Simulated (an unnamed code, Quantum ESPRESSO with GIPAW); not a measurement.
# Shieldings and field gradients in P2O5

Wanted: NMR shieldings and quadrupolar couplings for each site of P2O5.

Calculated with Quantum ESPRESSO with GIPAW 8.0dev (patched build); DFT, PBEsol, plane-wave PAW (pslibrary 1.0.0 recipes), scalar-relativistic, GIPAW; a patched development version of the program.

This is a report of a sequence of runs, with most program output left out.

### 1. The structure

Symmetry: Fdd2, No. 43, orthorhombic system. Conventional cell: a = 8.115 Å, b = 16.314 Å, c = 5.265 Å, α = 90.00°, β = 90.00°, γ = 90.00°. Nearest to P lie 4 O at 1.46 to 1.60 Å. Nearest to O lie 2 P at 1.60 Å. O has 2 P at 1.58 to 1.60 Å nearest. O has 1 P at 1.46 Å nearest. Farther neighbours and most contacts between anions are not listed.

The cell is an entry of the Crystallography Open Database; it need not be the form that is stable at ambient conditions.

This structure had its atoms relaxed beforehand (DFT, PBEsol, plane-wave PAW (pslibrary 1.0.0 recipes), Quantum ESPRESSO with GIPAW), starting from the database entry, since shieldings follow bond lengths closely.

### 2. The SCF step

The shielding is a linear response of the occupied states, which this run provides. It is converged far beyond what an energy needs, since the response uses the wavefunctions themselves. No empty states are asked for: the response is solved without them. The mesh has a spacing of 0.50 Å⁻¹ at most, and the FFT grid is set by hand so that the symmetry maps it on itself, as gipaw.x requires. The PAW files were made with ld1.x from the pslibrary 1.0.0 recipes, with GIPAW reconstruction switched on.

scf.in

```
&control
  calculation = 'scf'
  prefix = 'x'
  outdir = './tmp/'
  pseudo_dir = './'
/
&system
  ibrav = 0
  nat = 14
  ntyp = 2
  ecutwfc = 55
  ecutrho = 330
  nbnd = 40
  nr1 = 108
  nr2 = 108
  nr3 = 108
/
&electrons
  conv_thr = 1.0d-10
  mixing_beta = 0.7
  electron_maxstep = 100
/
ATOMIC_SPECIES
  P 30.974 P.pbesol-n-kjpaw_psl.1.0.0-gipaw.UPF
  O 15.999 O.pbesol-n-kjpaw_psl.1.0.0-gipaw.UPF
CELL_PARAMETERS angstrom
  0.00000000 8.15700000 2.63250000
  4.05750000 0.00000000 2.63250000
  4.05750000 8.15700000 0.00000000
ATOMIC_POSITIONS crystal
  P 0.74204196 0.76036028 0.90712839
  P 0.76036028 0.74204196 0.59046937
  P 0.34287161 0.65953063 0.50795804
  P 0.65953063 0.34287161 0.48963972
  O 0.60277782 0.60277782 0.89722218
  O 0.35277782 0.35277782 0.64722218
  O 0.97515670 0.56836417 0.80212215
  O 0.56836417 0.97515670 0.65435698
  O 0.44787785 0.59564302 0.27484330
  O 0.59564302 0.44787785 0.68163583
  O 0.87599998 0.10129910 0.73350229
  O 0.10129910 0.87599998 0.28919864
  O 0.51649771 0.96080136 0.37400002
  O 0.96080136 0.51649771 0.14870090
K_POINTS automatic
  3 3 3 0 0 0
```

Launch:

```sh
mpirun -np 4 pw.x -nk 4 -in scf.in > scf.out
```

It converged in 40 cycles to an estimated accuracy of 5e-12 Ry, on 8 irreducible k-points.

### 3. Magnetic response

A uniform field breaks periodicity, so gipaw.x applies it as a wave of small q and takes the limit. It solves for the first-order states, builds the induced current and gets the field at each nucleus by Biot–Savart; the PAW spheres add what the smooth waves miss near the nuclei. pawproj makes the reconstruction use the PAW data sets' own projectors.

nmr.in

```
&inputgipaw
  job = 'nmr'
  prefix = 'x'
  tmp_dir = './tmp/'
  restart_mode = 'from_scratch'
  verbosity = 'low'
  q_gipaw = 0.01
  spline_ps = .true.
  conv_threshold = 1.0d-11
  use_nmr_macroscopic_shape = .false.
  pawproj(1) = .true.
  pawproj(2) = .true.
/
```

Launch:

```sh
mpirun -np 4 gipaw.x -in nmr.in > nmr.out
```

The f-sum rule is met to 0.041 of 78.1 (0.05 %). Converged shieldings require that this miss be small, but a small miss does not prove them.

From the symmetric part of each tensor, with principal values σ11 ≤ σ22 ≤ σ33: σ_iso is their mean, the span is σ33 − σ11 and the skew 3(σ_iso − σ22)/span. (gipaw.x prints an anisotropy in another convention.)

```csv
site,atom no.,atoms in cell,σ_iso (ppm),span (ppm),skew
P,1,4,323.8,279.0,0.90
O(1),5,2,100.8,87.8,0.34
O(2),7,4,113.2,87.4,0.81
O(3),11,4,117.0,81.1,0.85
```

The macroscopic shape term is switched off. For a spherical sample the valence susceptibility of this run would add about 8 ppm to every site, a rough estimate, since the susceptibility converges slowly and lacks part of the PAW terms. Differences within the crystal don't depend on it, but shieldings of different compounds can't be compared to better than a few ppm without it.

In this run the largest span is that of P (site symmetry 1), with principal values 226.2, 239.9 and 505.2 ppm. On O(3) the most shielded direction lies 5° off its short bond to P: a field along the bond can't mix the bonding orbital with those across it, so the paramagnetic term is smallest there.

How the isotropic values are made up (ppm). The core part is that of the free atom's core; bare is the current of the smooth valence states; the last two are what the PAW spheres add to the diamagnetic and the paramagnetic current:

```
site   core   bare  reconstruction, dia  reconstruction, para
   P  907.9  -38.3                 -2.0                -543.7
O(1)  270.5   27.4                 18.0                -215.1
O(2)  270.5   30.8                 18.3                -206.4
O(3)  270.5   33.1                 17.2                -203.7
```

### 4. Quadrupolar couplings

17O has a quadrupole moment, which couples to the field gradient and broadens the lines. The gradient is a property of the ground-state density and needs no response; it is taken from a second code that counts the whole PAW charge. C_Q = eQV_zz/h, with Q = -0.02558 barn for 17O.

This step: DFT, PBEsol, plane-wave PAW, default files (PAW set soft_2), scalar-relativistic, field gradients (unnamed code), on the same atoms.

input.yaml

```yaml
crystal:
  lattice:
    - [0.0, 8.157, 2.6325]
    - [4.0575, 0.0, 2.6325]
    - [4.0575, 8.157, 0.0]
  atoms:
    - { symbol: P, position: [0.7420419559, 0.7603602838, 0.9071283924] }
    - { symbol: P, position: [0.7603602838, 0.7420419559, 0.590469368] }
    - { symbol: P, position: [0.3428716076, 0.659530632, 0.5079580441] }
    - { symbol: P, position: [0.659530632, 0.3428716076, 0.4896397162] }
    - { symbol: O, position: [0.6027778175, 0.6027778175, 0.8972221825] }
    - { symbol: O, position: [0.3527778175, 0.3527778175, 0.6472221825] }
    - { symbol: O, position: [0.9751567001, 0.5683641651, 0.8021221536] }
    - { symbol: O, position: [0.5683641651, 0.9751567001, 0.6543569812] }
    - { symbol: O, position: [0.4478778464, 0.5956430188, 0.2748432999] }
    - { symbol: O, position: [0.5956430188, 0.4478778464, 0.6816358349] }
    - { symbol: O, position: [0.8759999776, 0.1012991001, 0.7335022862] }
    - { symbol: O, position: [0.1012991001, 0.8759999776, 0.2891986362] }
    - { symbol: O, position: [0.5164977138, 0.9608013638, 0.3740000224] }
    - { symbol: O, position: [0.9608013638, 0.5164977138, 0.1487008999] }
kpoints:
  mp_grid: { grid: [4, 4, 4] }
scf:
  occupations: { method: fixed }
hamiltonian:
  xc: pbesol
  pseudopotentials: { kind: paw, frozen_core: stored }
output:
  forces: false
  stress: false
  efg: { quadrupole_moments_barn: { O: -0.02558 } }
```

Launch:

```sh
dft run input.yaml --threads 4 --pin off --max-ram 16384MiB --backend cpu --events-out ev --progress --plain --runs-dir out
```

Wall time 4 s (4 threads); peak memory 0.52 GiB; 13 s of CPU time.

Among nuclei of half-integer spin the second-order effect is largest for 17O on O(2) (spin 5/2, C_Q -8.88 MHz): at 9.4 T it moves the centre of gravity of the MAS line by -166 ppm from δ_iso, and by a quarter of that at twice the field, by δ_Q = −(3/40)(C_Q/ν0)²(1 + η²/3)[I(I+1) − 3/4]/[I²(2I−1)²] × 10⁶ ppm with ν0 = 54.3 MHz.

### 5. Sites, surroundings and shifts

Covalently bonded atoms count as neighbours within 1.18 times the sum of their radii. Otherwise a cation's neighbours lie within 1.2 times its shortest bond (1.3 for large cations, each anion's radius taken off where they differ), and an anion's are the cations that count it.

```csv
site,atom no.,atoms in cell,surroundings,bonds (Å),σ_iso (ppm),C_Q (MHz),η_Q
P,1,4,"PO4, Q3",1.46 to 1.60,323.8,-,-
O(1),5,2,"bridging P-O-P, 121°",1.598,100.8,-8.18,0.60
O(2),7,4,"bridging P-O-P, 134°",1.58 to 1.60,113.2,-8.88,0.32
O(3),11,4,non-bridging on P,1.459,117.0,-4.60,0.15
```

By surroundings the O shieldings are bridging P-O-P: 100.8 to 113.2; non-bridging on P: 117.0 ppm.

Simulated spectrum: 31P MAS at 5 kHz, 14.1 T (243.2 MHz), lines broadened by 1.2 ppm; the axis counts ppm from the isotropic position of P, as −Δσ; rigid lattice, with dipolar and J couplings left out. Lines over 1.5 % of the strongest (ppm: area): 143.9: 0.02, 123.3: 0.06, 102.8: 0.23, 82.2: 0.76, 61.7: 1.00, 41.1: 0.63, 20.6: 0.37, 0.0: 0.20, -20.6: 0.35, -41.1: 0.42, -61.7: 0.15, -82.2: 0.28, -102.8: 0.25, -123.3: 0.31, -143.9: 0.22, -164.4: 0.13, -185.0: 0.06, -205.6: 0.02. Spinning sidebands lie 20.6 ppm apart.

Simulated spectrum: 17O static powder, 9.4 T (54.3 MHz), central transition to second order, lines broadened by 23 ppm; the axis counts ppm from the isotropic position of O(3), as −Δσ; rigid lattice, with dipolar and J couplings and satellite transitions left out.

offset (ppm), intensity and a bar:
```
      532       0.00 
      489       0.00 
      446       0.00 
      402       0.04 #
      362       0.13 ####
      319       0.16 #####
      275       0.29 #########
      272       0.30 #########
      235       0.22 #######
      192       0.26 ########
      148       0.20 ######
      108       0.69 #####################
       95       0.85 ##########################
       65       0.57 #################
       22       0.46 ##############
      -22       0.45 #############
      -62       0.59 ##################
     -105       0.71 #####################
     -142       1.00 ##############################
     -149       0.98 #############################
     -189       0.43 #############
     -232       0.22 #######
     -276       0.21 ######
     -316       0.22 #######
     -359       0.25 ########
     -382       0.29 #########
     -403       0.25 ########
     -446       0.21 ######
     -486       0.18 ######
     -529       0.17 #####
     -573       0.16 #####
     -613       0.15 #####
     -656       0.14 ####
     -700       0.12 ####
     -740       0.01 
     -783       0.00 
     -827       0.00 
     -867       0.00
```

Most prominent maxima (ppm: height): 95: 0.85, -142: 1.00.

### 6. What the settings change

Each row names what was changed: another mesh tests the sampling of the zone; another file of one element tests how much hangs on the way the file is built.

Changes of σ_iso (ppm) against the run above (PBEsol, cutoffs 55 and 330 Ry, mesh 3×3×3).

```
                   run  f-sum miss     P  O(1)  O(2)  O(3)
            mesh 4×4×4      0.0077  +0.0  +0.0  +0.9  +0.8
file P.pbesol-nl-kjpaw       0.041  +5.2  +0.0  +0.1  +1.1
```

The largest move is +5.2 ppm, on P, from file P.pbesol-nl-kjpaw.

### 7. What came out

| Item | Value |
| --- | --- |
| 31P shielding without shape term | 323.8 ppm |
| 17O shielding without shape term | 100.8, 113.2, 117.0 ppm |
| 17O size of C_Q | 8.18, 8.88, 4.60 MHz |

31P has one site (PO4, Q3), with isotropic shielding 323.8 ppm (shape term left out). A shift needs a reference, δ = σ_ref − σ, fixed on measured compounds; these shieldings lie outside the range that the measured compounds cover, so none is given. Going to mesh 4×4×4 changes no isotropic shielding by more than 0.91 ppm, so the main run is converged in that respect. A higher cutoff was not carried through on these files. In PBE checks against another PAW code, field gradients made this way came out (cores as stored) 4 to 9 % larger on O (three silicas and corundum) and 6 % smaller on Al (corundum alone). This build of gipaw.x prints that it is not audited and that its numbers are no references by themselves. It also reports spline_ps as false although the input sets it; why was not traced. The field gradients use PAW files made for PBE.

[Logs are printed without paths, hosts, clocks, repeated set-up lines and the standing remarks that a program may print on its own settings, such as how far it seeks lower states.]

[Hosts, paths, dates, database ids (printed as entryN), source tags and the programs' standing remarks are cut or masked in the printed files.]

[Where no reference line passes its bar on scatter, no shift is given, so a measured shift of this compound may stand uncompared.]
